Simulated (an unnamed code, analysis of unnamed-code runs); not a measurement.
# H centre (neutral interstitial F) in CaF2: hyperfine coupling, PBE, part 2 of 2

How near does this set-up come to the measured hyperfine coupling? Subject: H centre (neutral interstitial F) in CaF2. Set-up: PBE, 96-site cell, PBE lattice, 420 eV, k: the single point 1/4 1/4 1/4 then 2x2x2 shifted 0.5 0.5 0.5. The model is a cell of 96 host atoms with 1 F put in. The isotropic coupling follows from the spin density at the nucleus, the nuclear g-factor and the total spin. A local or semilocal functional is the cheapest first rung.

unnamed code; PBE, 96-site cell, PBE lattice, 420 eV, k: the single point 1/4 1/4 1/4 then 2x2x2 shifted 0.5 0.5 0.5.

So far: The starting structure; Relaxation, charge 0.

## (2) Relaxation, charge 0 (continued)

Level of this step: plane-wave PAW DFT, PBE; relaxation of all atoms of a defect supercell (unnamed code).

Step by step:

| step | energy less that of the first step (eV) | largest force component (eV/Å) |
| --- | --- | --- |
| 1 | 0.0000 | 1.3180 |
| 2 | -0.5172 | 0.6756 |
| 3 | -0.7431 | 0.4008 |
| 4 | -0.8200 | 0.1256 |
| 5 | -0.8398 | 0.0369 |
| 6 | -0.7951 | 0.2247 |
| 7 | -0.8468 | 0.0167 |

Relaxation step 6 was tried and not accepted.

The run keeps the 6 symmetry operations that it works with, so distortions that break them were not tested.

The atoms that moved most (Å):

```csv
atom,dx,dy,dz,length
F97,-0.321,-0.321,-0.321,0.557
F12,-0.254,-0.254,-0.254,0.440
F7,0.084,-0.122,0.084,0.170
F8,0.084,0.084,-0.122,0.170
F6,-0.122,0.084,0.084,0.170
F9,-0.055,-0.055,0.074,0.108
F11,0.074,-0.055,-0.055,0.108
F10,-0.055,0.074,-0.055,0.108
```

Neighbours of F97 at the end:

```csv
atom,distance (Å)
F12,2.081
F6,2.493
F7,2.493
F8,2.493
F5,2.528
F9,2.572
F11,2.572
F10,2.572
```

This step gave:

```
free energy                           : -110878.4910 eV
total moment                          : 1 μB
integral of the absolute spin density : 1.094 μB
spin contamination                    : 0.002025
```

The relaxation ends 8.7 meV an atom lower, with a largest force component of 0.017 eV/Å.

## (3) Contact spin densities

The relaxed structure is kept, and the final numbers are taken at the final level and k-points.

This step: plane-wave PAW DFT, PBE; single point of a defect supercell.

File point/input.yaml:

```yaml
crystal:
  lattice:
    - [11.02087044, 0.0, 0.0]
    - [0.0, 11.02087044, 0.0]
    - [0.0, 0.0, 11.02087044]
  atoms:
    - { symbol: Ca, position: [0.00104329, 0.00104329, 0.00104329] }
    - { symbol: Ca, position: [0.001731853, 0.253324891, 0.253324891] }
[... 3 atom lines left out ...]
    - { symbol: F, position: [0.113914229, 0.382622397, 0.382622397] }
    - { symbol: F, position: [0.382622397, 0.113914229, 0.382622397] }
    - { symbol: F, position: [0.382622397, 0.382622397, 0.113914229] }
[... 3 atom lines left out ...]
    - { symbol: F, position: [0.370298031, 0.370298031, 0.370298031] }
[... 3 atom lines left out ...]
    - { symbol: Ca, position: [0.24533491, 0.24533491, 0.499566205] }
[... 3 atom lines left out ...]
    - { symbol: F, position: [0.375581244, 0.375581244, 0.616392342] }
[... 6 atom lines left out ...]
    - { symbol: Ca, position: [0.24533491, 0.499566205, 0.24533491] }
[... 3 atom lines left out ...]
    - { symbol: F, position: [0.375581244, 0.616392342, 0.375581244] }
[... 18 atom lines left out ...]
    - { symbol: Ca, position: [0.499566205, 0.24533491, 0.24533491] }
[... 3 atom lines left out ...]
    - { symbol: F, position: [0.616392342, 0.375581244, 0.375581244] }
[... 30 atom lines left out ...]
    - { symbol: Ca, position: [0.504308181, 0.504308181, 0.504308181] }
[... 11 atom lines left out ...]
    - { symbol: F, position: [0.261282978, 0.261282978, 0.261282978] }
basis:
  ecutwfc: 420
  xc_grid: 2
hamiltonian:
  xc: pbe
kpoints:
  mp_grid: { grid: [2, 2, 2], shift: [0.5, 0.5, 0.5] }
magnetization:
  spin_polarized: true
  initial_magnetization: 1
  spin_locking: { lock_magnetization: hard }
scf:
  occupations: { method: fermi_dirac, width: 0.01 }
  max_iter: 120
output:
  forces: true
  efg: {}
  eigenvalues: true
checkpoint:
  read: "../relax.run"
```

The run is started by

```
> dft run input.yaml --threads 2 --pin off --max-ram 4710MiB --backend cpu --events-out ev --progress --plain --runs-dir out
```

Numbers of over 12 decimals in the logs are rounded to 6 here.

The log of the run:

```text
[...]
Crystal: 97 atoms, lattice volume = 1338.590 Å³
Basis set: ecut = 420 eV, 26145 PW (Γ), exchange–correlation on 150×150×150 points (8 copies of the dense FFT grid, shifted against one another)
Bands: 485, of which v1, the nominal top of the filled ones, is band 388 counted from 1 (387 counted from 0)
Symmetry: 6 space group operations
[...]
k-points: 2 of 8 (time reversal used)
[...]
Starting moments: Σ|m| = 1 μB on 97 of 97 sites; this step starts from the density that it was given
[...]
iter 1 solved again at ethr=3.71e-8 eV; its pass at ethr=3.10e-3 eV (dr2=2.88e-4 eV) is discarded
[...]
atom  12  F  V_zz =   +14.132735   η = 0.0000   by run symmetry: allowed
[...]
atom  16  Ca V_zz =    -0.574939   η = 0.6171   by run symmetry: allowed
[...]
atom  27  Ca V_zz =    -0.574939   η = 0.6171   by run symmetry: allowed
[...]
atom  31  F  V_zz =    +0.716942   η = 0.4813   by run symmetry: allowed
[...]
atom  50  Ca V_zz =    -0.574939   η = 0.6171   by run symmetry: allowed
[...]
atom  54  F  V_zz =    +0.716942   η = 0.4813   by run symmetry: allowed
[...]
atom  97  F  V_zz =   +29.014973   η = 0.0000   by run symmetry: allowed
[...]
--- Band table (eV) ---
[...]
[... further k-points left out ...]
[key lines of the parts left out:]
SCF converged after 4 iterations
Magnetization: 1.0000 μB (388.0000 up, 387.0000 down)
Free energy (F): -110878.490980 eV
Fermi energy:    3.376416 (↑ 6.871759, ↓ 3.376401) eV
```

The job ended after 3.3 min (2 threads of Intel Xeon Platinum 8488C (Sapphire Rapids), shared host; peak memory 3.9 GiB; 6.4 min of CPU time).

In the SCF lines HF is the Harris–Foulkes energy and dr2 the Hartree energy of the density residual, in eV; the loop may stop once dr2 is under the threshold and the program's other checks hold. Hψ counts applications of the Hamiltonian.

This step gave:

```
free energy                           : -110878.4910 eV
total moment                          : 1 μB
integral of the absolute spin density : 1.094 μB
spin contamination                    : 0.002026
```

The largest moments in the atoms' spheres: F97 0.52, F12 0.29, F5 0.08, F20 0.01, F54 0.01, F31 0.01 μB.

Isotropic hyperfine couplings from the contact spin densities (Fermi contact term with core polarisation, no dipolar part), the largest:

```
atom  isotope  distance from the centre (Å)  contact spin density (e/Å³)  A (MHz)
 F12      19F                          0.72                        0.328    204.2
 F97      19F                          1.36                        0.270    168.2
  F5      19F                          3.89                       0.0640     39.9
 F20      19F                          3.20                      0.00962      6.0
 F31      19F                          3.20                      0.00962      6.0
 F54      19F                          3.20                      0.00962      6.0
  F6      19F                          2.53                     -0.00929     -5.8
  F7      19F                          2.53                     -0.00929     -5.8
  F8      19F                          2.53                     -0.00929     -5.8
 F21      19F                          5.95                      0.00208      1.3
```

## (4) What came out

```json
{
  "19F on the interstitial side, contact part": "168.2 MHz",
  "19F on the lattice side, contact part": "204.2 MHz",
  "integral of the absolute spin density": "1.09 μB",
  "time of the whole chain": "16 min on 2 threads"
}
```

In words: 19F on the interstitial side, contact part: computed 168.2 MHz, measured 644.6 MHz; 476.4 MHz (74 %) below the measurement. 19F on the lattice side, contact part: computed 204.2 MHz, measured 619.4 MHz; 415.1 MHz (67 %) below the measurement. Only the isotropic (Fermi contact) part is computed, with core polarisation; no vibrational averaging.

[Logs are printed without paths, hosts, clocks, repeated set-up lines and the standing remarks that a program may print on its own settings, such as how far it seeks lower states.]

[Hosts, paths, dates, database ids (printed as entryN), source tags and the programs' standing remarks are cut or masked in the printed files.]

[For some hosts the program warned that the k-mesh of the response run may be too coarse for force constants and the static dielectric constant; such warnings are not shown here.]
